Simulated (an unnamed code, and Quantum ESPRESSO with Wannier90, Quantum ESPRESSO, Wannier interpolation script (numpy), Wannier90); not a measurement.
**Fe in the unnamed code and in Quantum ESPRESSO with Wannier90**

The same cell of Fe goes through two programs. Which numbers are robust?

Main program and level: unnamed code, and Quantum ESPRESSO with Wannier90; PBE, plane waves, spinors with spin–orbit coupling; Wannier interpolation.

**What experiment says.** Anomalous Hall conductivity: 1032 S/cm (counted along the magnetisation); bulk iron, as quoted in X. Wang, D. Vanderbilt, J. R. Yates and I. Souza, arXiv:0708.0858 (2007), Table II.

### Step 1. Starting point

The structure is cubic, space group Im-3m (No. 229). Conventional cell: a = 2.840 Å, b = 2.840 Å, c = 2.840 Å, α = 90.00°, β = 90.00°, γ = 90.00°. Nearest to Fe lie 8 Fe at 2.46 Å.

The cell is taken from the Crystallography Open Database. 

### Step 2. The state with spin–orbit coupling, the unnamed code

Anomalous and spin Hall currents need spin–orbit coupling here, so the states are spinors from the start. The run fixes the density and the energy scale for the windows of the Wannier step. With the coupling on, the direction of the moments lowers the symmetry and decides which components may be finite. A path through the zone is solved too, as a test for the model.

Starting order: parallel moments, majority spin along (0.58, 0.58, 0.58).

Contents of input.yaml:

```yaml
crystal:
  lattice:
    - [-1.4201633333, 1.4201633333, 1.4201633333]
    - [1.4201633333, -1.4201633333, 1.4201633333]
    - [1.4201633333, 1.4201633333, -1.4201633333]
  atoms:
    - { symbol: Fe, position: [0.0, 0.0, 0.0], spin: 2.8, spin_axis: [0.57735027, 0.57735027, 0.57735027] }
kpoints:
  mp_grid: { grid: [10, 10, 10] }
  band_path:
    path:
      - [0.0, 0.0, 0.0]
      - [0.5, -0.5, 0.5]
      - [0.0, 0.0, 0.5]
      - [0.0, 0.0, 0.0]
      - [0.25, 0.25, 0.25]
      - [0.5, -0.5, 0.5]
    npoints: 15
scf:
  occupations: { method: fermi_dirac, width: 0.05 }
  n_extra_bands: 12
  max_iter: 120
hamiltonian:
  xc: pbe
  pseudopotentials: { kind: nc_fr }
magnetization:
  noncollinear: true
  spin_orbit: true
basis:
  ecutwfc: 980.0
output:
  write_bands: true
  eigenvalues: true
checkpoint:
  write: ck
```

On the command line:

```sh
$ dft run input.yaml --threads 4 --pin off --max-ram 8192MiB --backend cpu --events-out ev --progress --plain --runs-dir out
```

Numbers of over 12 decimals in the logs are rounded to 6 here.

The log of the run:

```text
Warning: basis.ecutwfc = 980 eV is below the records' recommended 1224.512381 eV, and the density's cutoff is lower with it unless basis.ecutrho_ratio is high enough to keep the records' density cutoff: compare with a run at a higher cutoff
scf.n_extra_bands = 12 over 16 filled bands (N_el = 16.0): the run solves 28 bands
Engine: dft, aarch64-unknown-linux-gnu
Pseudopotentials: kind: nc_fr
[...]
k-point 0: bands = [... 12 lower, 16.0534, 17.2016, 17.2021, 18.0675, 18.0964, 18.1206, 20.2045, 20.2045, ... 8 higher]
  k-point 1: bands = [... 12 lower, 16.2440, 17.1048, 17.2067, 17.9583, 18.0628, 18.3365, 20.0646, 20.2098, ... 8 higher]
  k-point 2: bands = [... 12 lower, 16.8430, 17.0140, 17.2374, 17.6206, 17.8903, 19.0024, 19.8644, 20.2481, ... 8 higher]
  k-point 115: bands = [... 12 lower, 18.3972, 18.4314, 18.4668, 20.7771, 20.8128, 20.8483, 28.0419, 28.0874, ... 8 higher]
[key lines of the parts left out:]
SCF converged after 13 iterations
Magnetization: |M| = 2.1726 μB,  M = (+1.2544, +1.2544, +1.2544) μB
Free energy (F): -3410.049436 eV
Fermi energy:    18.331225 eV
```

Wall time 24 s (4 threads of Arm Neoverse N1, shared host); peak memory 0.45 GiB.

Numbers from this step:

| Property | Result |
| --- | --- |
| Fermi energy | 18.33 eV |
| magnetization | 2.173 μB |

The run ends ferromagnetic, in the typed pattern.

The cutoff lies under the one recommended for these potentials, to save time; total energies need not be converged at it.

### Step 3. Wannier functions

The dense sums are done on a tight-binding model made from this coarse mesh. The frozen window covers the Fermi energy, where the model has to be best; the outer window reaches high to give the trial orbitals states to project on.

Trial orbitals: Fe 4s, Fe 4p and Fe 3d (18 spinor functions). The windows are counted from the Fermi energy of the run before: outer to 48.0 eV above it, frozen to 3.0 eV.

input.yaml, the sections that differ from step 2:

```yaml
kpoints:
  mp_grid: { grid: [10, 10, 10] }
checkpoint:
  read: ck
  post_process_only: true
output:
  wannier:
    kmesh: [7, 7, 7]
    projections:
      - { species: Fe, l: s, shell: 4 }
      - { species: Fe, l: p, shell: 4 }
      - { species: Fe, l: d, shell: 3 }
    seedname: w
    disentanglement:
      window: [9.82, 66.33]
      frozen_window: [9.82, 21.33]
      conv_tol: 1.0e-07
      mix: 0.5
    minimise: true
    conv_tol: 1.0e-05
    max_iter: 1500
    write_tb: true
    ahc: { kmesh: [21, 21, 21], sigma_tolerance_s_per_cm: 10.0 }
# crystal, scf, hamiltonian, magnetization, basis: as in step 2
```

The log of the run:

```text
[...]
Fe: the file doesn't list 4p, so it is added from the neutral free atom
[...]
Crystal: 1 atoms, lattice volume = 11.457 Å³
Basis set: ecut = 980 eV, 791 PW (Γ)
Bands: 28, of which v1, the nominal top of the filled ones, is band 16 counted from 1 (15 counted from 0)
Symmetry: 6 space group operations + 6 with time reversal
[...]
k-points: 116 of 1000 (time reversal used)
[...]
WARN: <dir> 172 periodic images of 172 elements of H(R) lie 4.88e-4 to 1.95e-3 Å beyond their element's nearest image, near the 9.77e-4 Å window within which an element is shared among its images; whether they share it moves the interpolated H(k) by 5.7e-3 eV (Frobenius norm, root mean square over the Brillouin zone); at the model's own mesh points H(k) does not change
[key lines of the parts left out:]
Magnetization: |M| = 2.1726 μB,  M = (+1.2544, +1.2544, +1.2544) μB
Free energy (F): -3410.049436 eV
Fermi energy:    18.331225 eV
```

Wall time 92 s (4 threads); peak memory 1.1 GiB; 5.4 min of CPU time.

This step gave:

```yaml
gauge_invariant_spread: 10.40 Å²
total_spread: 12.84 Å²
line_searches_of_the_spread: 41
subspace_iterations: 76
mean_miss_of_frozen_states_between_mesh_points: 0.004577 eV
```

The run warns that some states missed the solver's threshold; the test on the path below shows whether that reached the model.

### Step 4. Sums over the zone

The Berry curvature peaks sharply where spin–orbit coupling splits states near the Fermi energy, so the sum is repeated on finer meshes, and a temperature smooths the occupation step.

A script picks the subspace from the projections, lowers the spread by a short descent, and takes spin and orbital operators from the orthonormalised projections. Pairs of states closer than 0.02 eV are damped in the spin and orbital sums (the key broadening serves the optics alone). Meshes are rounded to multiples of the Wannier mesh, and the results are averaged over the point group, which imposes its zeros and equalities. The tops of the windows are set anew from the energies on the Wannier mesh. The key l_leaves_out drops the listed p shells from the orbital operator. Vectors are given as (σ_yz, σ_zx, σ_xy). The axis is that of the majority spin, which the programs print as a positive magnetization (up less down electrons); the magnetic moment of electrons points against their spin, so papers that count along it give the other sign.

Contents of berry.in:

```
seed = w
model = projections
fermi_energy = 18.33123
temperature = 300
threads = 4
electrons = 8
moments = 1.252 1.252 1.252
meshes = 49 49 49  105 105 105  154 154 154
reduce_mesh = true
outer_window = 9.82 64.55
frozen_window = 9.82 21.33
subspace_iterations = 15
spread_steps = 150
start = atomic
l_leaves_out = 2  # p shells of the metals
broadening = 0.1
plane = -0.0 -0.5 -0.5  0 1 0  0 0 1
plane_points = 61
node_window = 0.2
node_mesh = 14
tight_binding_limit = true
bands_file = bands.tsv
path = 0 0 0  0.5 -0.5 0.5  0 -0 0.5  0 0 0  0.25 0.25 0.25  0.5 -0.5 0.5
check_window = 1.5
```

On the command line:

```sh
$ python berry.py berry.in
```

The log of the run:

```text
Wannier interpolation of Berry-phase quantities

 bands 44, functions 18, k-points 343 (7 7 7), neighbours 12
 states in the outer window: 28 to 35; frozen: 10 to 12
 subspace: Omega_I = 10.6186 A^2 after 15 iterations; least singular value of the projections 7.12e-02; spread descent 15 steps; share on the trial orbitals 0.9906
 total spread 17.2429 A^2
   n      centre (A)                     spread (A^2)
   1    0.0000    0.0000    0.0000     1.3847
   2    0.0000    0.0000    0.0000     1.4074
   3    0.0000    0.0000    0.0000     1.5925
   4    0.0000    0.0000    0.0000     1.6244
   5    0.0000    0.0000    0.0000     1.5925
   6    0.0000    0.0000    0.0000     1.6244
[...]
sums are averaged over 12 operations of the point group (6 with time reversal)
 Fermi level of the model for 8 electrons at 300 K: 18.3347 eV (+3 meV from the typed one)

 bands on the path within 1.5 eV of the Fermi level: miss against the run's own, r.m.s. 6.1 meV, largest 25 meV (641 levels)
 model ready after 31 s

 anomalous Hall conductivity at the Fermi level (S/cm)
   mesh            T = 0: yz          zx          xy    |  T: yz          zx          xy       seconds   points summed
   49   49   49       -520.5      -520.5      -520.5  |      -497.4      -497.4      -497.4      32.3    117649
  105  105  105       -490.6      -490.6      -490.6  |      -486.5      -486.5      -486.5      32.1    117992
  154  154  154       -549.2      -549.2      -549.2  |      -489.3      -489.3      -489.3      90.6    351232
 mesh 49 49 49: spin Hall z:xy x:yz y:zx     459.9     459.9     459.9; orbital    2385.2    2385.2    2385.2; Nernst   0.247   0.247   0.247
 mesh 105 105 105: spin Hall z:xy x:yz y:zx     503.8     503.8     503.8; orbital    2382.0    2382.0    2382.0; Nernst   0.014   0.014   0.014
 mesh 154 154 154: spin Hall z:xy x:yz y:zx     481.2     481.2     481.2; orbital    2373.0    2373.0    2373.0; Nernst   0.475   0.475   0.475
 without the off-diagonal position elements, mesh 105 105 105, at T:      -483.9      -483.9      -483.9
 largest part removed by the averaging on the shifted mesh 49 49 49 (noise of model and mesh): ahc 51, shc 85, ohc 40

 at the Fermi level, T = 300 K: states below 8.000, density of states 1.010 /eV a cell
 anomalous Nernst conductivity yz zx xy (A/(m K)):     0.475     0.475     0.475
 plasma energies xx yy zz (eV):    6.419    6.419    6.419
 spin moment of the model (muB):    1.291    1.291    1.291
 orbital moment about the atoms (muB):   0.0291   0.0291   0.0291
 spin Hall conductivity ((hbar/e) S/cm); rows current, columns field
   x         0.0     -167.9      167.9
           170.7       12.0      481.2
          -170.7     -481.2      -12.0
   y       -12.0     -170.7     -481.2
           167.9        0.0     -167.9
           481.2      170.7       12.0
   z        12.0      481.2      170.7
          -481.2      -12.0     -170.7
          -167.9      167.9        0.0
 orbital (atom-centred) Hall conductivity ((hbar/e) S/cm); rows current, columns field
   x         0.0       -8.1        8.1
           -15.6       -0.9     2373.0
            15.6    -2373.0        0.9
   y         0.9       15.6    -2373.0
             8.1        0.0       -8.1
          2373.0      -15.6       -0.9
   z        -0.9     2373.0      -15.6
         -2373.0        0.9       15.6
            -8.1        8.1        0.0
[...]
curvature map on 61 x 61 points: largest |Omega| x y z (A^2)        9.9        9.9        9.8

 touching points of neighbouring bands within 0.2 eV: 2 found (5 s; the search isn't exhaustive)
    k (fractional)              lower band  E-EF (eV)  Chern number
  -0.4895  -0.4895  -0.4895        5       0.050 line or unresolved
   0.4903   0.4891   0.4891        5       0.050 line or unresolved

 done after 210 s
```

Wall time 3.5 min (4 threads); peak memory 0.63 GiB.

The model follows the run's bands within 1.5 eV of the Fermi energy to 6.1 meV r.m.s. and 25 meV at worst, inside the 50 and 400 meV that were set as limits.

On the meshes from coarse to fine the Hall conductivity along the spin axis at 300 K reads -861, -843 and -847 S/cm. The last step changes it by under 1 %, so at the Fermi energy the sum has settled for this model.

T = 300 K, mesh [154, 154, 154]. The anomalous Hall conductivity, yz = zx = xy by shift of the Fermi energy, zero at the neutral filling:

shift of the Fermi energy (eV), anomalous Hall conductivity, yz = zx = xy (S/cm) and a bar from the least value:
```
    -1.50        414 ##############################
    -1.35       -103 #############
    -1.20       -252 ########
    -1.05       -191 ##########
    -0.95       -514 
    -0.80        176 ######################
    -0.65        260 #########################
    -0.50         57 ##################
    -0.35       -299 #######
    -0.20       -382 ####
    -0.05       -438 ##
     0.00       -489 #
     0.05       -496 #
     0.20       -461 ##
     0.35       -344 #####
     0.50       -256 ########
     0.65       -235 #########
     0.80       -218 ##########
     0.95       -207 ##########
     1.05       -205 ##########
     1.20       -220 #########
     1.35       -241 #########
     1.50       -278 ########
```

### Step 5. SCF on spinors, Quantum ESPRESSO

The second program starts from the same cell and the same pattern of moments (typed as fractions of the valence charge, somewhat larger).

Starting order: parallel moments, majority spin along (0.58, 0.58, 0.58).

Contents of scf.in:

```
&control
  calculation = 'scf', prefix = 'w', outdir = './tmp', pseudo_dir = './pseudo'
/
&system
  ibrav = 0, nat = 1, ntyp = 1
  ecutwfc = 77
  occupations = 'smearing', smearing = 'fd', degauss = 0.003675
  nbnd = 29
  noncolin = .true., lspinorb = .true.
  starting_magnetization(1) = 0.262, angle1(1) = 54.7356, angle2(1) = 45.0000
/
&electrons
  conv_thr = 1e-09, mixing_beta = 0.4, mixing_mode = 'plain', electron_maxstep = 100
/
CELL_PARAMETERS angstrom
 -1.42016333 1.42016333 1.42016333
 1.42016333 -1.42016333 1.42016333
 1.42016333 1.42016333 -1.42016333
ATOMIC_SPECIES
 Fe 1.0 Fe.upf
ATOMIC_POSITIONS crystal
 Fe 0.00000000 0.00000000 0.00000000
K_POINTS automatic
 10 10 10 0 0 0
```

On the command line:

```sh
$ OMP_NUM_THREADS=1 mpirun -n 4 pw.x -nk 4 -in scf.in > scf.out
```

The log of the run:

```text
[excerpt: banner, timings and solver notes left out]
Program PWSCF v.7.5 starts
     bravais-lattice index     =            0
     lattice parameter (alat)  =       4.6483  a.u.
     unit-cell volume          =      77.3164 (a.u.)^3
     number of atoms/cell      =            1
     number of atomic types    =            1
     number of electrons       =        16.00
     number of Kohn-Sham states=           29
[...]
Called by *egterg:
     Called by h_psi:
     General routines
     Parallel routines
=------------------------------------------------------------------------------=
   JOB DONE.
=------------------------------------------------------------------------------=
=------------------------------------------------------------------------------=
   JOB DONE.
=------------------------------------------------------------------------------=
[key lines of the parts left out:]
total magnetization       =     1.25     1.25     1.25 Bohr mag/cell
!    total energy              =    -250.64259176 Ry
the Fermi energy is    18.3379 ev
convergence has been achieved in  15 iterations
```

Hardware: 4 MPI ranks.

Numbers from this step:

```
Fermi energy           : 18.34 eV
magnetization          : 1.25, 1.25, 1.25 μB
absolute magnetization : 2.33 μB
```

The run ends ferromagnetic, in the typed pattern.

### Step 6. States on the Wannier mesh

This interface needs every point of a uniform mesh, without symmetry, and many empty states for the outer window.

Contents of nscf.in:

```
&control
  calculation = 'nscf', prefix = 'w', outdir = './tmp', pseudo_dir = './pseudo', verbosity = 'low'
/
&system
  ibrav = 0, nat = 1, ntyp = 1
  ecutwfc = 77
  occupations = 'smearing', smearing = 'fd', degauss = 0.003675
  nbnd = 46
  noncolin = .true., lspinorb = .true.
  starting_magnetization(1) = 0.262, angle1(1) = 54.7356, angle2(1) = 45.0000
  nosym = .true., noinv = .true.
/
&electrons
  conv_thr = 1e-09, mixing_beta = 0.4, mixing_mode = 'plain', electron_maxstep = 100, diago_full_acc = .true.
/
CELL_PARAMETERS angstrom
 -1.42016333 1.42016333 1.42016333
 1.42016333 -1.42016333 1.42016333
 1.42016333 1.42016333 -1.42016333
ATOMIC_SPECIES
 Fe 1.0 Fe.upf
ATOMIC_POSITIONS crystal
 Fe 0.00000000 0.00000000 0.00000000
K_POINTS crystal
343
 0.0000000000 0.0000000000 0.0000000000 0.00291545
 0.0000000000 0.0000000000 0.1428571429 0.00291545
 0.0000000000 0.0000000000 0.2857142857 0.00291545
 ... (the rest of the uniform mesh)
```

On the command line:

```sh
$ OMP_NUM_THREADS=1 mpirun -n 4 pw.x -nk 4 -in nscf.in > nscf.out
```

The log of the run:

```text
[excerpt: banner, timings and solver notes left out]
[banner, memory and clock lines left out]
     bravais-lattice index     =            0
     lattice parameter (alat)  =       4.6483  a.u.
     unit-cell volume          =      77.3164 (a.u.)^3
     number of atoms/cell      =            1
     number of atomic types    =            1
     number of electrons       =        16.00
     number of Kohn-Sham states=           46
     kinetic-energy cutoff     =      77.0000  Ry
     charge density cutoff     =     308.0000  Ry
[...]
new r_m :   0.4125 (alat units)  1.9174 (a.u.) for type    1
     The potential is recalculated from file :
     ./tmp/w.save/charge-density
     Starting wfcs are   20 randomized atomic wfcs +   26 random wfcs
     Band Structure Calculation
     End of band structure calculation
     Number of k-points >= 100: set verbosity='high' to print the bands.
     the Fermi energy is    18.3928 ev
     (compare with:    18.3379 eV, computed in scf)
     XML data file, pseudopotentials, collected wavefunctions
```

### Step 7. Overlaps, projections and spin matrices

Overlaps between neighbouring points give spreads and the position operator; the spin matrices serve the spin current.

Contents of pw2wan.in:

```
&inputpp
  outdir = './tmp', prefix = 'w', seedname = 'w'
  write_mmn = .true., write_amn = .true., write_spn = .true., spn_formatted = .true., write_uHu = .true.
/
```

On the command line:

```sh
$ OMP_NUM_THREADS=1 mpirun -n 4 pw2wannier90.x -in pw2wan.in > pw2wannier90.out
```

The log of the run:

```text
[excerpt: banner, timings and solver notes left out]
[banner, memory and clock lines left out]
     Reading nscf_save data
     ./tmp/w.save/
     IMPORTANT: XC functional enforced from input :
     Exchange-correlation= PBE
                           (   1   4   3   4   0   0   0)
     Any further DFT definition will be discarded
     Please, verify this is what you really want
     Reading collected, re-writing distributed wavefunctions
      Spin CASE ( non-collinear )
  Wannier mode is: standalone
  -----------------
  *** Reading nnkp
  -----------------
[...]
0.000000    0.000000    0.000000  0  1  1    1.000000
    0.000000    0.000000    0.000000  1  1  1    1.000000
[... cut ...]
  MMN calculated
  ------------------
  *** Compute  Spin
  ------------------
  Number of local k points =      343
     341     342     343
  SPIN calculated
  ----------------
  *** Compute Orb
  ----------------
  *** Compute  uHu
  Number of local k points =      343
     341     342     343
  uHu calculated
  *** SHC terms are not computed
  ----------------
  *** Write bands
  ----------------
  *** Plot info is not printed
  *** Parity info is not printed
  ------------
  *** Stop pp
  ------------
     Internal routines:
     Internal routines:
```

[end of part 1 of 2]

[Logs and program files are shortened in this print: banners, set-up blocks, solver, clock and traceback lines can be left out without a mark of their own.]

[Logs are printed without paths, hosts, clocks, repeated set-up lines and the standing remarks that a program may print on its own settings, such as how far it seeks lower states.]

[Hosts, paths, dates, database ids (printed as entryN), source tags and the programs' standing remarks are cut or masked in the printed files.]

[Where a cell is said to come from a database of computed structures, the database is the Materials Project.]

[Lattice constants of own cells that a recipe calls measured were typed without a cited source.]
